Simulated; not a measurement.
**V_C in SiC (F-43m), charge 0**

One charge state (0) of a vacancy in SiC (F-43m), run in a cell of 54 host atoms with 1 C taken out.

Main program and level: unnamed code; plane-wave PAW DFT, r2SCAN and PBEsol; relaxation and single points of a defect supercell.

This is a report of a sequence of runs, with most program output left out.

## Step 1: Set-up

The cell holds 53 atoms: 27 Si and 26 C. Its edges and angles: a = 9.242 Å, b = 9.242 Å, c = 9.242 Å, α = 60.0°, β = 60.0°, γ = 60.0°. It derives from SiC (space group F-43m). Nearest the centre at fractional (0.417, 0.417, 0.417): Si28 at 1.89 Å, Si32 at 1.89 Å, Si44 at 1.89 Å, Si27 at 1.89 Å, C33 at 3.08 Å, C45 at 3.08 Å, C29 at 3.08 Å, C16 at 3.08 Å.

The host's dielectric constants go in as inputs: 7.01 for the electrons alone, 10.34 with the ions, computed on the host (DFPT, PBEsol, on the LDA cell), and a cell off the functional's own equilibrium shifts the ionic part.

The cell's shortest repeat is 9.2 Å.

The total moment is held at 2 μB.

## Step 2: Relaxing the atoms, r2SCAN

Random displacements of about 0.05 Å break the site symmetry at the start, so that the relaxation can reach a distorted minimum if there is one. Forces are taken on a 2×2×2 shifted mesh. The moment is locked at 2 μB to get this spin state; other moments, where tried, are runs of their own.

Input file q0_M2.relax/input.yaml:

```yaml
crystal:
  lattice:
    - [0.0, 6.53484224, 6.53484224]
    - [6.53484224, 0.0, 6.53484224]
    - [6.53484224, 6.53484224, 0.0]
  atoms:
    - { symbol: Si, position: [0.0, 0.0, 0.0] }
    - { symbol: C, position: [0.08333333, 0.08333333, 0.08333333] }
    - { symbol: Si, position: [0.0, 0.0, 0.33333333] }
    - { symbol: C, position: [0.08333333, 0.08333333, 0.41666667] }
    - { symbol: Si, position: [0.0, 0.0, 0.66666667] }
    - { symbol: C, position: [0.08333333, 0.08333333, 0.75] }
    - { symbol: Si, position: [0.0, 0.33333333, 0.0] }
    - { symbol: C, position: [0.08333333, 0.41666667, 0.08333333] }
    - { symbol: Si, position: [0.0, 0.33333333, 0.33333333] }
    - { symbol: C, position: [0.08333333, 0.41666667, 0.41666667] }
    - { symbol: Si, position: [0.0, 0.33333333, 0.66666667] }
    - { symbol: C, position: [0.08333333, 0.41666667, 0.75] }
    - { symbol: Si, position: [0.0, 0.66666667, 0.0] }
    - { symbol: C, position: [0.08333333, 0.75, 0.08333333] }
    - { symbol: Si, position: [0.0, 0.66666667, 0.33333333] }
    - { symbol: C, position: [0.08333333, 0.75, 0.41666667] }
    - { symbol: Si, position: [0.0, 0.66666667, 0.66666667] }
    - { symbol: C, position: [0.08333333, 0.75, 0.75] }
    - { symbol: Si, position: [0.33333333, 0.0, 0.0] }
    - { symbol: C, position: [0.41666667, 0.08333333, 0.08333333] }
    - { symbol: Si, position: [0.33333333, 0.0, 0.33333333] }
    - { symbol: C, position: [0.41666667, 0.08333333, 0.41666667] }
    - { symbol: Si, position: [0.33333333, 0.0, 0.66666667] }
    - { symbol: C, position: [0.41666667, 0.08333333, 0.75] }
    - { symbol: Si, position: [0.33333333, 0.33333333, 0.0] }
    - { symbol: C, position: [0.41666667, 0.41666667, 0.08333333] }
    - { symbol: Si, position: [0.33333333, 0.33333333, 0.33333333] }
    - { symbol: Si, position: [0.33333333, 0.33333333, 0.66666667] }
    - { symbol: C, position: [0.41666667, 0.41666667, 0.75] }
    - { symbol: Si, position: [0.33333333, 0.66666667, 0.0] }
    - { symbol: C, position: [0.41666667, 0.75, 0.08333333] }
    - { symbol: Si, position: [0.33333333, 0.66666667, 0.33333333] }
    - { symbol: C, position: [0.41666667, 0.75, 0.41666667] }
    - { symbol: Si, position: [0.33333333, 0.66666667, 0.66666667] }
    - { symbol: C, position: [0.41666667, 0.75, 0.75] }
    - { symbol: Si, position: [0.66666667, 0.0, 0.0] }
    - { symbol: C, position: [0.75, 0.08333333, 0.08333333] }
    - { symbol: Si, position: [0.66666667, 0.0, 0.33333333] }
    - { symbol: C, position: [0.75, 0.08333333, 0.41666667] }
    - { symbol: Si, position: [0.66666667, 0.0, 0.66666667] }
    - { symbol: C, position: [0.75, 0.08333333, 0.75] }
    - { symbol: Si, position: [0.66666667, 0.33333333, 0.0] }
    - { symbol: C, position: [0.75, 0.41666667, 0.08333333] }
    - { symbol: Si, position: [0.66666667, 0.33333333, 0.33333333] }
    - { symbol: C, position: [0.75, 0.41666667, 0.41666667] }
    - { symbol: Si, position: [0.66666667, 0.33333333, 0.66666667] }
    - { symbol: C, position: [0.75, 0.41666667, 0.75] }
    - { symbol: Si, position: [0.66666667, 0.66666667, 0.0] }
    - { symbol: C, position: [0.75, 0.75, 0.08333333] }
    - { symbol: Si, position: [0.66666667, 0.66666667, 0.33333333] }
    - { symbol: C, position: [0.75, 0.75, 0.41666667] }
    - { symbol: Si, position: [0.66666667, 0.66666667, 0.66666667] }
    - { symbol: C, position: [0.75, 0.75, 0.75] }
  host:
    repeats: [3, 3, 3]
    atoms:
      - { symbol: Si, position: [0.0, 0.0, 0.0] }
      - { symbol: C, position: [0.25, 0.25, 0.25] }
basis:
  ecutwfc: 500
  xc_grid: 2
hamiltonian:
  xc: r2scan
kpoints:
  mp_grid: { grid: [2, 2, 2], shift: [0.5, 0.5, 0.5] }
magnetization:
  spin_polarized: true
  initial_magnetization: 2
  spin_locking: { lock_magnetization: hard }
scf:
  occupations: { method: fixed }
  max_iter: 100
output:
  forces: true
  charged_corrections:
    epsilon: 7.01
    static_epsilon: 10.34
    defect_position: [0.416667, 0.416667, 0.416667]
relax:
  f_tol: 0.02
  max_steps: 80
  random_displacement: { amplitude: 0.05, seed: 214 }
checkpoint:
  write: "../q0_M2.relax.run"
  compress: false
  write_wavefunctions: true
  write_every: 100000
```

Run with:

```bash
dft run input.yaml --threads 4 --pin off --max-ram 7536MiB --backend cpu --events-out ev --progress --plain --runs-dir out
```

Elapsed: 7.4 min, on 4 threads of Arm Neoverse V1, shared host; peak memory 3.2 GiB; 29 min of CPU time.

Relaxation path:

```csv
step,energy less that of the first step (eV),largest force component (eV/Å)
1,0.0000,1.8243
2,-1.2242,1.0014
3,-1.6745,0.1532
4,-1.6801,0.0671
5,-1.6820,0.0418
6,-1.6828,0.0277
7,-1.6830,0.0126
```

The atoms that moved most (Å, from the sites as typed, ahead of the random displacement, the mean shift of all atoms taken out):

```csv
atom,dx,dy,dz,length
Si32,0.021,0.051,-0.039,0.068
Si28,0.021,-0.045,0.045,0.067
C24,-0.001,-0.027,0.028,0.039
C31,-0.001,0.028,-0.026,0.039
Si27,-0.016,-0.006,-0.012,0.021
C22,-0.015,0.004,-0.011,0.019
Si44,-0.014,0.006,0.011,0.019
C12,0.003,-0.018,0.003,0.019
```

The largest force component ends at 0.0126 eV/Å, within the tolerance of 0.02 eV/Å. The energy fell by 1.68 eV, counted from the randomly displaced start.

Neighbours of the ideal centre at the end:

```csv
atom,distance (Å)
Si32,1.847
Si28,1.849
Si27,1.905
Si44,1.905
C31,3.041
C24,3.043
C16,3.078
C12,3.082
C29,3.086
C45,3.087
C33,3.088
C39,3.090
C43,3.092
C26,3.093
C10,3.094
C22,3.099
```

## Step 3: Single point on the relaxed structure

This run also reports how far each state near the gap is spread, and the spin density at the nuclei.

Input file q0_M2.point/input.yaml:

```yaml
crystal:
  checkpoint: "../q0_M2.relax.run"
  host: checkpoint
basis:
  ecutwfc: 500
  xc_grid: 2
hamiltonian:
  xc: r2scan
kpoints:
  mp_grid: { grid: [2, 2, 2], shift: [0.5, 0.5, 0.5] }
magnetization:
  spin_polarized: true
  initial_magnetization: 2
  spin_locking: { lock_magnetization: hard }
scf:
  occupations: { method: fixed }
  max_iter: 100
output:
  forces: true
  eigenvalues: true
  charged_corrections:
    epsilon: 7.01
    static_epsilon: 10.34
    defect_position: [0.416667, 0.416667, 0.416667]
  eigenstates: { localisation: true }
  populations: true
  efg: {}
  band_densities: [{ bands: [v1, v1] }, { bands: [c1, c1] }]
  write_density: true
  write_potential: true
  volumetric_format: npy
checkpoint:
  read: "../q0_M2.relax.run"
  write: "../q0_M2.point.run"
  compress: false
  write_wavefunctions: false
  write_every: 100000
```

Wall time 58 s (4 threads); peak memory 2.7 GiB; 3.8 min of CPU time.

From eigenstates.tsv, first k-point; energies on the run's zero. The participation number counts the atoms that a state is spread over, of 53; bands count from 0.

```csv
spin,band,energy (eV),occupation,participation,largest share on,share
down,99,8.358,1.00,37.4,C31,0.04
down,100,8.414,1.00,38.5,C53,0.05
down,101,8.514,1.00,36.3,C53,0.04
down,102,8.526,1.00,35.9,C53,0.05
down,103,8.989,1.00,34.0,C6,0.04
down,104,8.997,1.00,34.4,C14,0.05
down,105,11.837,0.00,16.3,Si27,0.19
down,106,12.104,0.00,45.4,Si44,0.06
down,107,12.116,0.00,45.1,Si32,0.05
down,108,12.388,0.00,38.2,Si27,0.09
down,109,12.420,0.00,14.9,Si28,0.16
up,101,8.484,1.00,36.5,C53,0.04
up,102,8.492,1.00,35.8,C18,0.05
up,103,8.963,1.00,33.4,C6,0.05
up,104,8.963,1.00,33.5,C14,0.05
up,105,10.855,1.00,8.6,Si27,0.28
up,106,11.411,1.00,8.5,Si44,0.28
up,107,11.784,0.00,10.9,Si32,0.19
up,108,12.033,0.00,47.9,Si32,0.04
up,109,12.114,0.00,45.5,Si44,0.05
up,110,12.236,0.00,48.1,Si27,0.04
up,111,12.817,0.00,48.6,Si32,0.04
```

Under r2SCAN at the first k-point of a 2×2×2 shifted mesh, the highest filled state is spin up, spread over 8 of 53 atoms, and the lowest empty one, 0.37 eV above it, is spin up, spread over 11 of 53 atoms.

Löwdin populations of the atoms near the centre, and their excess over far atoms of the same element, which can also hold differences between inequivalent host sites (the log counts sites from 0):

```csv
atom,distance from the centre (Å),electrons,excess
Si32,1.85,3.194,0.297
Si28,1.85,3.191,0.294
Si27,1.90,3.277,0.379
Si44,1.90,3.235,0.337
C31,3.04,4.983,-0.038
C24,3.04,4.984,-0.038
C16,3.08,4.999,-0.022
C12,3.08,5.000,-0.022
```

The largest moments in the atoms' spheres: Si27 0.11, Si44 0.09, Si32 0.05, Si28 0.05, C10 0.04, C33 0.04 μB.

Contact couplings A = (2/3) μ0 ge μB gN μN ρs / (2S h), for each element's most abundant magnetic isotope:

```csv
atom,isotope,distance from the centre (Å),contact spin density (e/Å³),A (MHz)
Si27,29Si,1.90,3.76,-247.4
Si44,29Si,1.90,3.14,-206.6
Si32,29Si,1.85,2.06,-135.8
Si28,29Si,1.85,2.01,-132.4
Si3,29Si,4.74,0.402,-26.5
Si7,29Si,4.74,0.400,-26.3
C10,13C,3.09,0.305,25.4
Si9,29Si,4.75,0.385,-25.3
Si21,29Si,4.74,0.359,-23.7
C33,13C,3.09,0.280,23.4
```

Spin density in the ac plane at fractional y = 0.417, through the centre, with atoms of C within 0.45 Å of it.

Ten even steps from '0' (-0.01 e/Å³) to '9' (0.13 e/Å³), each cell a mean:
```
00000000112110000000011211
10000000111110000000001111
10000000011110000000000111
10000000011110000000000011
11011001112210000000000001
11121100122210000000000000
01121000013310000000000000
00111001101211000000000000
00000013321000000000000000
00000125664100000000000000
01000124665311000000000000
01100122333321100110000000
11210123210122210121111111
22331135420013431132221111
22232026862014762023222222
11111014996224884101111111
11001101587423685101110011
00000100135432343100100000
00000010001111121000100000
00000001111000000001100000
00000000112210000012100000
00000000012321000122100000
00000000112211100111111000
00000001122210000000011110
```
Columns run along a (9.2 Å), rows up along c (9.2 Å). Atoms in or near the plane, at fractional coordinates: C at (0.08, 0.08), C at (0.08, 0.42), C at (0.08, 0.75), C at (0.42, 0.08), C at (0.42, 0.75), C at (0.75, 0.08), C at (0.75, 0.42), C at (0.75, 0.75).

Valence density in the ac plane at fractional y = 0.417, through the centre, with atoms of C within 0.45 Å of it. It is the smooth field of the valence electrons, not physical close to the nuclei.

Ten even steps from '0' (0.1 e/Å³) to '9' (1.8 e/Å³), each cell a mean:
```
12222211112222211112222211
11100011111000011111000011
32100001232100001231000002
45310001355200001454200002
68741001379631001488520002
69984101379973101489952112
48996311258985211369974212
24565321134664321235654211
12222221112222211112222211
11100011111100011111000011
32100000111000001232000002
45310000010000001354200002
68741000000000001488520002
69974100000000001489952112
48996311100000111369974212
24565321110000111235654211
12222211111000011112222211
11100011111000011111000011
32100001232100001221000002
45310001354200001354200002
68741001378631001478520002
59984101379963101489952112
48996311259995211369974212
24565321135665311235654211
```
Columns run along a (9.2 Å), rows up along c (9.2 Å). Atoms in or near the plane, at fractional coordinates: C at (0.08, 0.08), C at (0.08, 0.42), C at (0.08, 0.75), C at (0.42, 0.08), C at (0.42, 0.75), C at (0.75, 0.08), C at (0.75, 0.42), C at (0.75, 0.75).

Electrostatic potential energy in the ac plane at fractional y = 0.417, through the centre, with atoms of C within 0.45 Å of it. With pseudopotentials it is smooth inside the atoms' cores, unlike the true potential.

Ten even steps from '_' (-54 eV) to '@' (13 eV), each cell a mean:
```
++##@@@@@@@@##++==**%%@@@@@@%%**====##%%@@@@@@%%**==
++##%%@@@@@@%%##++**%%@@@@@@@@%%**++**%%@@@@@@@@%%**
%%%%@@@@@@@@@@@@%%%%%%@@@@@@@@@@%%%%%%%%@@@@@@@@@@%%
%%%%%%@@@@@@@@@@@@%%%%@@@@@@@@@@@@%%%%%%@@@@@@@@@@@@
**--==##@@@@@@@@%%++::++%%@@@@@@@@##==--**@@@@@@@@@@
**..__--%%@@@@@@%%++____++%%@@@@@@%%--__..##@@@@@@@@
%%==....**%%####%%##--__--##%%####%%**::__++%%%%##%%
##%%****##%%**==++##%%****%%%%**++**%%##**##%%##++++
++##@@@@@@@@##==--++%%@@@@@@%%**====##%%@@@@@@%%**==
++##@@@@@@@@%%**++++##@@@@@@@@%%**++**%%@@@@@@@@##**
%%%%@@@@@@@@@@%%%%##%%@@@@@@@@@@%%%%%%%%@@@@@@@@@@%%
%%##%%@@@@@@@@@@@@@@@@@@@@@@@@@@@@%%##%%@@@@@@@@@@@@
**--==##@@@@@@@@@@@@@@@@@@@@@@@@@@##==--**@@@@@@@@@@
**..__--%%@@@@@@@@@@@@@@@@@@@@@@@@%%--__..##@@@@@@@@
%%==....##%%%%##%%@@@@@@@@@@%%####%%**::__++%%%%##%%
##%%****##%%##++**%%@@@@@@@@%%**++**%%##**##%%##++++
++##@@@@@@@@##++==**%%@@@@@@%%##====##%%@@@@@@%%**==
++##@@@@@@@@%%##****%%@@@@@@@@%%**++**%%@@@@@@@@%%**
%%%%@@@@@@@@@@@@%%%%%%@@@@@@@@@@%%%%%%%%@@@@@@@@@@%%
%%%%%%@@@@@@@@@@@@%%%%@@@@@@@@@@@@%%%%%%@@@@@@@@@@@@
**--==##@@@@@@@@%%++--++%%@@@@@@@@##==--**@@@@@@@@@@
**..__--%%@@@@@@%%++____++%%@@@@@@%%::__..##@@@@@@@@
%%==__..**%%%%##%%##::__--##%%####%%**..__++%%%%##%%
##%%##**##%%##++**##%%****%%%%**++**%%##++##%%##++++
```
Columns run along a (9.2 Å; values clipped at the 3rd and 97th percentile), rows up along c (9.2 Å). Atoms in or near the plane, at fractional coordinates: C at (0.08, 0.08), C at (0.08, 0.42), C at (0.08, 0.75), C at (0.42, 0.08), C at (0.42, 0.75), C at (0.75, 0.08), C at (0.75, 0.42), C at (0.75, 0.75).

## Step 4: Single point, PBEsol

PBEsol on the same structure is run to see how far the result rests on the functional, though not on the errors that semilocal functionals share.

Input file q0_M2.pbesol/input.yaml:

```yaml
crystal:
  checkpoint: "../q0_M2.relax.run"
  host: checkpoint
basis:
  ecutwfc: 420
  xc_grid: 2
hamiltonian:
  xc: pbesol
kpoints:
  mp_grid: { grid: [2, 2, 2], shift: [0.5, 0.5, 0.5] }
magnetization:
  spin_polarized: true
  initial_magnetization: 2
  spin_locking: { lock_magnetization: hard }
scf:
  occupations: { method: fermi_dirac, width: 0.01 }
  max_iter: 100
output:
  forces: true
  eigenvalues: true
  charged_corrections:
    epsilon: 7.01
    static_epsilon: 10.34
    defect_position: [0.416667, 0.416667, 0.416667]
checkpoint:
  write: "../q0_M2.pbesol.run"
  compress: false
  write_wavefunctions: false
  write_every: 100000
```

It took 60 s on 4 threads; peak memory 2.1 GiB.

Under PBEsol at a 2×2×2 shifted mesh the largest force component on this structure is 0.24 eV/Å, so it isn't at rest in these settings.

The largest moments in the atoms' spheres: Si27 0.08, Si44 0.06, Si28 0.05, Si32 0.05, C29 0.03, C33 0.03 μB.

From the caveats of place-levels on the r2SCAN run of this state at a 2×2×2 shifted mesh, each cut to its opening words:

- charge 0 (2 μB): filled levels lie above empty ones at the fixed electron count
- charge 0 (2 μB): flagged: stability check not made

## Step 5: What came out

```yaml
charge: 0
total_moment: 2.00 μB, locked in the input
energy_over_the_lowest_state_of_this_charge_uncorrected: 0.13 eV
energy_gained_in_the_first_finished_relaxation_of_this_state_as_set_up: 1.68 eV, from the randomly displaced start
largest_displacement_from_the_ideal_sites_r2scan: 0.07 Å
atoms_nearest_to_the_centre_r2scan: Si 1.85, Si 1.85, Si 1.90, Si 1.90, C 3.04, C 3.04, C 3.08, C 3.08, C 3.09, C 3.09, C 3.09, C 3.09, C 3.09, C 3.09 Å
highest_filled_state_at_the_first_k_point: spin up, spread over 8 of 53 atoms
lowest_empty_state_at_the_first_k_point: 0.37 eV above it, spin up, spread over 11 of 53 atoms
largest_contact_hyperfine_coupling: -247 MHz (29Si, Si27)
```

At charge 0 the cell relaxes by 1.68 eV from its start (a figure that depends in part on that start) in its first finished relaxation; after the last one (r2SCAN) atoms stand up to 0.07 Å from the ideal sites; at the first k-point the highest filled state is spread over 8 of 53 atoms and the lowest empty one lies 0.37 eV above it. place-levels (r2SCAN) holds charge 0 at 0 μB (lowest) and 2 μB (0.13 eV over the lowest), and puts (+1/0) at 1.69 eV and (0/−2) at 2.16 eV (with band filling) above the valence top, with a gap of 1.71 eV. Another run of this charge, with another spin or start, lies 0.13 eV lower under r2SCAN at a 2×2×2 shifted mesh, a margin that sampling or further relaxation can turn. The energy fell by 1.683 eV from the randomly displaced start; against the sites as typed, Si32 ends farthest off, by 0.07 Å, once the mean shift is taken out. What this leaves open: r2SCAN makes the gap too small and tends to spread out bound carriers.

[Logs are printed without paths, hosts, clocks, repeated set-up lines and the standing remarks that a program may print on its own settings, such as how far it seeks lower states.]

[Hosts, paths, dates, database ids (printed as entryN), source tags and the programs' standing remarks are cut or masked in the printed files.]

[A defect's name tells the site on which it was built; relaxed atoms can leave that site.]

[For some hosts the program warned that the k-mesh of the response run may be too coarse for force constants and the static dielectric constant; such warnings are not shown here.]
